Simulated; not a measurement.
# Bands by layer and vacuum level of monolayer TiCl3, part 3 of 4

Aim: the bands that angle-resolved photoemission would see on monolayer TiCl3, and the vacuum level.

DFT, LDA, plane-wave PAW, default files, scalar-relativistic.

So far. Step 2 (The crystal that the slab is cut from): At the Fermi level the DOS is 17.59 states/eV a cell, and on the broadened curves Ti 3d holds 86 % of the total there.

**4. Bands by layer (continued)**

A(k,E), top over k along the path and E. Zero: Fermi level.

Ten even steps from '_' (0.09 eV⁻¹) to '@' (4.65 eV⁻¹), each cell a mean:
```
............................................................
............................................................
____________________________________________________________
____________________________________________________________
............................................................
..........................................__________........
____________________________________________________________
____________________________________________________________
____________________________________________________________
____________________________________________________________
____________________________________________________________
................::::----------::::::::::::::::::::::........
%%%%%%%%%%%%%%%%%%@@%%%%%%%%%%@@%%%%################%%%%%%%%
@@@@%%%%%%######**++++++++++++++**##%%%%%%####**####%%%%@@@@
++++++************++++++====++++**********************++++++
----====++++======++++******++++======++++********++====----
%%%%######################################**##########%%%%%%
######################%%%%%%################****############
----====----------------------------------::::::::----------
____________......______________....................________
____________________________________________________________
____________________________________________________________
```
Columns: k along the path (Å⁻¹) from 0 to 1.61; rows upwards: E (eV) from -7.7 to 2.65.

A(k,E), middle over k along the path and E. Zero: Fermi level.

Ten even steps from '_' (0.06 eV⁻¹) to '@' (5.50 eV⁻¹), each cell a mean:
```
##########################################********##########
########%%%%%%######################%%%%%%%%%%%%%%%%%%######
--------------::::::::::::::::::::::::----------------------
++**********############################******************++
@@@@@@@@@@@@@@@@@@%%@@@@@@@@@@%%@@@@@@@@@@@@@@@@@@@@@@@@@@@@
##########%%%%%%%%@@@@@@@@@@@@@@%%%%%%%%####################
------------::::::::::::::::::::::::::----------------------
____________________________________________________________
____________________________________________________________
____________________________________________________________
____________________________________________________________
____________________________________________________________
::::::::::::::::::::::::::::::::::::::::..::::::::::::::::::
--::::::::::::::::..............::::::::::::::::::::::::::--
::::::::::::::----------------------::::::::::::::::::::::::
..::::::::::::::::::::::--::::::::::::::::--------::::::....
====================----------==============================
============================================================
::::::::::......::::::::::::::::........................::::
____________________________________________________________
____________________________________________________________
____________________________________________________________
```
Columns: k along the path (Å⁻¹) from 0 to 1.61; rows upwards: E (eV) from -7.7 to 2.65.

Peaks of A(k,E) at the labelled points: for each region the eleven nearest the zero at most, each over 6 % of that point's highest, and the highest may be left out; weight and spread sum the levels within three half widths or 0.3 eV, so near peaks share levels. Peaks of the spectral function, the first 40 of 99 rows:

| point | weight on | E (eV) | A (1/eV) | weight near the peak | rms spread of levels (eV) |
| --- | --- | --- | --- | --- | --- |
| K | total | -5.06 | 16.4 | 10 | 0.17 |
| K | total | -4.28 | 6.96 | 4 | 0.184 |
| K | total | -3.8 | 14.58 | 10 | 0.155 |
| K | total | -3.56 | 14.2 | 16 | 0.265 |
| K | total | -3.28 | 13.9 | 10 | 0.158 |
| K | total | -0.16 | 6.12 | 4 | 0.132 |
| K | total | 0.08 | 6.811 | 8 | 0.278 |
| K | total | 0.48 | 10.58 | 8 | 0.243 |
| K | total | 1.22 | 5.593 | 3 | 0.19 |
| K | total | 1.98 | 8.587 | 7 | 0.204 |
| K | total | 2.4 | 8.766 | 7 | 0.213 |
| K | top | -5.5 | 3.886 | 3.362 | 0.263 |
| K | top | -5.06 | 4.901 | 3.014 | 0.174 |
| K | top | -4.28 | 2.183 | 1.315 | 0.183 |
| K | top | -3.8 | 4.948 | 3.471 | 0.156 |
| K | top | -3.56 | 4.907 | 5.48 | 0.264 |
| K | top | -3.28 | 4.675 | 3.424 | 0.158 |
| K | top | -0.18 | 0.682 | 0.38 | 0.127 |
| K | top | 0.48 | 0.978 | 0.642 | 0.213 |
| K | top | 1.22 | 0.42 | 0.163 | 0.154 |
| K | top | 2 | 1.006 | 0.807 | 0.199 |
| K | top | 2.42 | 1.017 | 0.866 | 0.216 |
| K | middle | -5.54 | 2.413 | 2.623 | 0.3 |
| K | middle | -5.08 | 3.479 | 2.062 | 0.158 |
| K | middle | -4.3 | 1.293 | 0.615 | 0.172 |
| K | middle | -3.8 | 1.944 | 1.186 | 0.146 |
| K | middle | -3.26 | 1.814 | 1.196 | 0.157 |
| K | middle | -0.16 | 3.775 | 2.662 | 0.131 |
| K | middle | 0.08 | 4.776 | 5.291 | 0.27 |
| K | middle | 0.48 | 7.016 | 5.639 | 0.254 |
| K | middle | 1.22 | 3.953 | 2.289 | 0.195 |
| K | middle | 1.98 | 5.455 | 4.457 | 0.206 |
| K | middle | 2.4 | 5.567 | 4.377 | 0.212 |
| Γ | total | -4.6 | 8.559 | 12 | 0.316 |
| Γ | total | -4.26 | 10.17 | 6 | 0.163 |
| Γ | total | -3.72 | 7.471 | 4 | 0.139 |
| Γ | total | -3.24 | 12.6 | 10 | 0.187 |
| Γ | total | -3 | 11.56 | 8 | 0.133 |
| Γ | total | 0 | 8.393 | 6 | 0.164 |
| Γ | total | 0.32 | 7.463 | 9 | 0.309 |

The DOS has structure finer than the step of the table below, so its rows give means over 1 eV, whole bins alone (the curve runs from -18.6 to 4.97 eV). Peaks (eV: height): total -15.8: 28.8, -5.5: 18.0, -3.2: 15.4, 2.0: 11.6; Cl 3p -5.5: 15.6, -3.8: 12.5, -3.2: 14.8, 2.0: 2.83; Ti 3d -5.0: 2.45, 0.5: 9.68, 2.0: 7.91, 2.5: 7.53; Ti 4p* -5.5: 0.269, 2.4: 0.435, 4.3: 0.530; Ti 4s -16.5: 0.911, -6.2: 0.734, 4.3: 0.477, 4.8: 0.463.

* holds the states left over by the projection beside any projected weight of its own. Table of DOS by E, zero at the Fermi level; means over each step; values in states/eV/cell:

| E (eV) | total | Cl 3p | Ti 3d | Ti 4p* | Ti 4s | Cl 3s |
| --- | --- | --- | --- | --- | --- | --- |
| -18 | 0 | 0 | 0 | 0 | 0 | 0 |
| -17 | 1.01 | 0.00845 | 0.00278 | 0.00137 | 0.217 | 0.778 |
| -16 | 11.0 | 0.0578 | 0.342 | 0.0408 | 0.312 | 10.2 |
| -15 | 0.0240 | 6.8e-5 | 9.9e-4 | 7.8e-5 | 8.1e-6 | 0.0228 |
| -14 | 0 | 0 | 0 | 0 | 0 | 0 |
| -13 | 0 | 0 | 0 | 0 | 0 | 0 |
| -12 | 0 | 0 | 0 | 0 | 0 | 0 |
| -11 | 0 | 0 | 0 | 0 | 0 | 0 |
| -10 | 0 | 0 | 0 | 0 | 0 | 0 |
| -9 | 0 | 0 | 0 | 0 | 0 | 0 |
| -8 | 0 | 0 | 0 | 0 | 0 | 0 |
| -7 | 0.0436 | 0.0341 | 0.00299 | 3.6e-4 | 0.00532 | 8.4e-4 |
| -6 | 7.23 | 5.92 | 0.671 | 0.0822 | 0.405 | 0.149 |
| -5 | 11.0 | 9.10 | 1.66 | 0.134 | 0.0428 | 0.0721 |
| -4 | 10.3 | 9.38 | 0.712 | 0.0832 | 0.0298 | 0.0647 |
| -3 | 7.46 | 7.20 | 0.190 | 0.0430 | 0.0105 | 0.0125 |
| -2 | 0 | 0 | 0 | 0 | 0 | 0 |
| -1 | 0.0123 | 0.00132 | 0.0107 | 2.4e-4 | 7.9e-5 | 0 |
| 0 | 6.34 | 0.787 | 5.41 | 0.116 | 0.0209 | 0.00653 |
| 1 | 5.64 | 0.601 | 4.90 | 0.114 | 0.0165 | 0.00537 |
| 2 | 6.77 | 1.60 | 4.69 | 0.261 | 0.00593 | 0.213 |
| 3 | 1.24 | 0.271 | 0.874 | 0.0475 | 7.5e-4 | 0.0422 |
| 4 | 0.385 | 0.0178 | 6.6e-4 | 0.170 | 0.156 | 0.0408 |

Simulated valence spectra by photon energy, shown to 13 eV, since a deeper line would dwarf them at some energies; the 100 % can be that line's tail at the edge; this run's widths, added to any smearing of the DOS itself: Gaussian 0.35 eV, Lorentzian 0.2 eV. The intensity by binding energy, zero at the Fermi level; values in % of the maximum within 13 eV:

| binding energy (eV) | 21.2 eV | 60 eV | 1486.7 eV | 5950 eV |
| --- | --- | --- | --- | --- |
| -1 | 0.718 | 1.64 | 0.523 | 0.531 |
| 0 | 17.9 | 61.5 | 7.29 | 4.56 |
| 1 | 1.79 | 3.70 | 1.35 | 1.29 |
| 2 | 2.73 | 2.45 | 2.78 | 2.77 |
| 3 | 59.9 | 39.4 | 62.7 | 59.1 |
| 4 | 81.2 | 65.0 | 83.7 | 81.7 |
| 5 | 86.6 | 94.1 | 83.9 | 81.7 |
| 6 | 46.0 | 41.9 | 51.9 | 64.0 |
| 7 | 2.96 | 2.75 | 3.30 | 4.01 |
| 8 | 0.979 | 0.952 | 1.18 | 1.59 |
| 9 | 0.527 | 0.541 | 0.751 | 1.23 |
| 10 | 0.335 | 0.378 | 0.627 | 1.26 |
| 11 | 0.233 | 0.311 | 0.648 | 1.55 |
| 12 | - | 0.307 | 0.821 | 2.23 |

Maxima picked by a test of local sharpness, so broad peaks and shoulders can be missing; peaks within 0.45 eV of a curve's cut are left out. Valence peaks, by row:

| photon energy (eV) | binding energy (eV) | height (% of the maximum within 13 eV) | main shell | its share (%) |
| --- | --- | --- | --- | --- |
| 21.2 | 5.4 | 100 | Cl 3p | 87.74 |
| 21.2 | 3.35 | 94.76 | Cl 3p | 96.77 |
| 21.2 | 0.15 | 22.78 | Ti 3d | 85.18 |
| 60 | 15.85 | 84.15 | Cl 3s | 82.17 |
| 60 | 5.25 | 100 | Ti 3d | 51.59 |
| 60 | 3.85 | 66.51 | Cl 3p | 70.62 |
| 60 | 0.15 | 78.39 | Ti 3d | 97.48 |
| 1487 | 15.9 | 373.3 | Cl 3s | 99.29 |
| 1487 | 5.45 | 100 | Cl 3p | 92.82 |
| 1487 | 3.35 | 98.88 | Cl 3p | 98.06 |
| 1487 | 0.15 | 9.178 | Ti 3d | 57.93 |
| 5950 | 15.9 | 1184 | Cl 3s | 99.6 |
| 5950 | 5.5 | 100 | Cl 3p | 85.2 |
| 5950 | 3.35 | 93.7 | Cl 3p | 96.16 |
| 5950 | 0.15 | 5.699 | Cl 3p | 57.98 |

From the Fermi level. Table of planar mean, electrostatic potential by z:

z (Å), planar mean, electrostatic potential (eV) and a bar from the least value:
```
        0       5.22 ##############################
        1       5.22 ##############################
        2       5.22 ##############################
        3       5.22 ##############################
        4       5.22 ##############################
        5       5.21 ##############################
        6       5.02 #############################
        7      -0.76 ###############
        8      -5.66 ##
        9      -4.48 #####
       10      -6.63 
       11       1.85 #####################
       12       5.11 ##############################
       13       5.21 ##############################
       14       5.22 ##############################
       15       5.22 ##############################
       16       5.22 ##############################
       17       5.22 ##############################
```

The intensity has structure finer than the step of the table below, so its rows give means over 1 eV, whole bins alone (the curve runs from -18.6 to 1.38 eV). Peaks (eV: height): Cl K-beta -3.7: 99.9; Cl K-beta, E along x -5.2: 96.9; Cl K-beta, E along y -5.2: 96.9; Cl K-beta, E along z -3.7: 110; Cl L2,3 -15.9: 99.8.

Shapes are the site's partial DOS without matrix elements, which overweights lines from ligand s bands. Intensity against emission energy less the core level's binding energy, zero at the Fermi level; means over each step; values in % of the unpolarised maximum:

| emission energy less the core level's binding energy (eV) | Cl K-beta | Cl K-beta, E along x | Cl K-beta, E along y | Cl K-beta, E along z | Cl L2,3 | Ti L-alpha |
| --- | --- | --- | --- | --- | --- | --- |
| -18 | 0.242 | 0.235 | 0.235 | 0.256 | 0.591 | 0.263 |
| -17 | 0.414 | 0.372 | 0.372 | 0.500 | 14.3 | 1.98 |
| -16 | 0.671 | 0.596 | 0.596 | 0.822 | 79.6 | 14.9 |
| -15 | 0.476 | 0.456 | 0.456 | 0.516 | 16.2 | 4.36 |
| -14 | 0.458 | 0.457 | 0.457 | 0.461 | 0.533 | 0.398 |
| -13 | 0.558 | 0.561 | 0.561 | 0.553 | 0.195 | 0.241 |
| -12 | 0.720 | 0.726 | 0.726 | 0.707 | 0.105 | 0.232 |
| -11 | 0.974 | 0.987 | 0.987 | 0.949 | 0.0665 | 0.274 |
| -10 | 1.41 | 1.43 | 1.43 | 1.36 | 0.0467 | 0.367 |
| -9 | 2.24 | 2.30 | 2.30 | 2.13 | 0.0361 | 0.561 |
| -8 | 4.37 | 4.56 | 4.56 | 4.00 | 0.0330 | 1.07 |
| -7 | 15.0 | 16.3 | 16.3 | 12.5 | 0.166 | 5.17 |
| -6 | 60.7 | 63.4 | 63.4 | 55.3 | 1.23 | 45.8 |
| -5 | 90.9 | 92.8 | 92.8 | 87.1 | 0.907 | 88.5 |
| -4 | 94.9 | 90.8 | 90.8 | 103 | 0.607 | 46.4 |
| -3 | 67.8 | 64.9 | 64.9 | 73.6 | 0.170 | 15.5 |
| -2 | 14.8 | 14.3 | 14.3 | 15.7 | 0.0178 | 3.24 |
| -1 | 5.06 | 4.74 | 4.74 | 5.58 | 0.0160 | 23.8 |
| 0 | 3.73 | 3.22 | 3.22 | 4.37 | 0.0295 | 75.8 |

Window up to 5.0 eV. Shell moments, by row:

| element | shell | occupied states an atom | centre of occupied part (eV) | rms width of occupied part (eV) | centre up to the window's top (eV) | rms width up to the window's top (eV) |
| --- | --- | --- | --- | --- | --- | --- |
| Cl | 3s | 1.884 | -15.69 | 1.771 | -15.14 | 3.578 |
| Cl | 3p | 5.323 | -4.457 | 1.168 | -3.924 | 2.068 |
| Ti | 4s | 0.5155 | -11.19 | 5.412 | -7.008 | 8.284 |
| Ti | 4p* | 0.2123 | -5.448 | 3.822 | 1.465 | 4.498 |
| Ti | 3d | 2.666 | -4.045 | 3.845 | -0.2043 | 3.183 |

The spectra weight each projected shell by its atomic cross section (Dirac–Hartree–Slater) and angular factor, for unpolarised light with the analyser at 54.7° from the beam. Broadening, on top of any smearing of the DOS itself: a Gaussian of 0.35 eV and a Lorentzian of 0.2 eV plus 0 times the binding energy (full widths), Fermi edge at 300 K. Each atom is damped by exp[−depth/(λ cos θ)], θ = 0° from the normal, λ from the universal curve. Curves are cut 10 eV under the photon energy, above any shell that the free atom's threshold puts out of reach, or at the lower edge of the window: 11.2 eV at 21.2 eV, 18.6 eV at 60 eV, 18.6 eV at 1486.7 eV and 18.6 eV at 5950 eV. A star in tables and legends marks shells that hold the states left over by the projection (0.6 % of the filled ones), a stand-in for orbitals that the files don't project on. Dipole terms alone, which is rough above 3 keV; no background, satellites or final-state effects.

Share of each shell in the spectrum's area (%), by photon energy:

| shell | 21.2 eV | 60 eV | 1486.7 eV | 5950 eV |
| --- | --- | --- | --- | --- |
| Cl 3s | 0.0 | 16.2 | 52.2 | 78.4 |
| Cl 3p | 87.3 | 40.3 | 45.0 | 19.7 |
| Ti 4s | 0.0 | 0.3 | 0.9 | 1.6 |
| Ti 3d | 12.7 | 43.2 | 1.8 | 0.2 |

Cross sections used, in Mb an electron:

| shell | 21.2 eV | 60 eV | 1486.7 eV | 5950 eV |
| --- | --- | --- | --- | --- |
| Cl 3s | - | 0.20 | 0.0012 | 4.5e-5 |
| Cl 3p | 2.7 | 0.18 | 3.8e-4 | 4.0e-6 |
| Ti 4s | 0.081 | 0.043 | 2.3e-4 | 1.0e-5 |
| Ti 3d | 2.5 | 1.2 | 9.2e-5 | 3.0e-7 |

Regions along c: top from 9.9 to 14.2 Å, middle from 8.3 to 9.5 Å.

States with weight above 0.08 nearest the zero at K of the zone, within the window kept, -6.4 to 2.5 eV (levels that the program groups as degenerate share a row):

| E (eV) | weight, total | weight, top | weight, middle | spin |
| --- | --- | --- | --- | --- |
| -0.19 | 2.00 | 0.24 | 1.16 | up |
| 0.07 | 1.00 | 0.03 | 0.85 | up |
| 0.08 | 1.00 | 0.11 | 0.66 | up |
| 0.46 | 2.00 | 0.13 | 1.45 | up |
| 0.47 | 2.00 | 0.24 | 1.18 | down |
| 0.69 | 1.00 | 0.11 | 0.65 | down |
| 0.81 | 1.00 | 0.03 | 0.85 | down |
| 1.22 | 2.00 | 0.14 | 1.44 | down |
| 1.94 | 1.00 | 0.09 | 0.68 | up |
| 1.98 | 2.00 | 0.24 | 1.25 | up |

States with weight above 0.08 nearest the zero at Γ of the zone, within the window kept, -6.4 to 2.5 eV (levels that the program groups as degenerate share a row):

| E (eV) | weight, total | weight, top | weight, middle | spin |
| --- | --- | --- | --- | --- |
| -0.07 | 1.00 | 0.05 | 0.70 | up |
| -0.01 | 2.00 | 0.15 | 1.44 | up |
| 0.14 | 1.00 | 0.12 | 0.53 | up |
| 0.33 | 2.00 | 0.14 | 1.52 | up |
| 0.68 | 2.00 | 0.14 | 1.44 | down |
| 0.76 | 1.00 | 0.06 | 0.69 | down |
| 0.91 | 1.00 | 0.13 | 0.52 | down |
| 1.01 | 2.00 | 0.13 | 1.53 | down |
| 2.01 | 2.00 | 0.20 | 1.31 | up |
| 2.08 | 2.00 | 0.30 | 1.23 | up |

The largest force component on a free atom is 0.045 eV/Å, a little over the usual target of 0.03 eV/Å. At the Fermi level the DOS is 6.55 states/eV a cell, and on the broadened curves Ti 3d holds 86 % of the total there.

Measured cost: 2.6 min on 2 threads of Arm Neoverse V2, shared host (SCF, states at listed k-points, fields at the nuclei and DOS, LDA, spin-polarised, TiCl3, 8 atoms, k-mesh 6×6×1, cutoff 420 eV).

[end of part 3 of 4]

[Logs are printed without paths, hosts, clocks, repeated set-up lines and the standing remarks that a program may print on its own settings, such as how far it seeks lower states.]

[Hosts, paths, dates, database ids (printed as entryN), source tags and the programs' standing remarks are cut or masked in the printed files.]

[Maps of the electrostatic potential energy from the program leave out the sawtooth potential of an applied field or a dipole correction, so their vacuum need not be flat; work functions include it.]
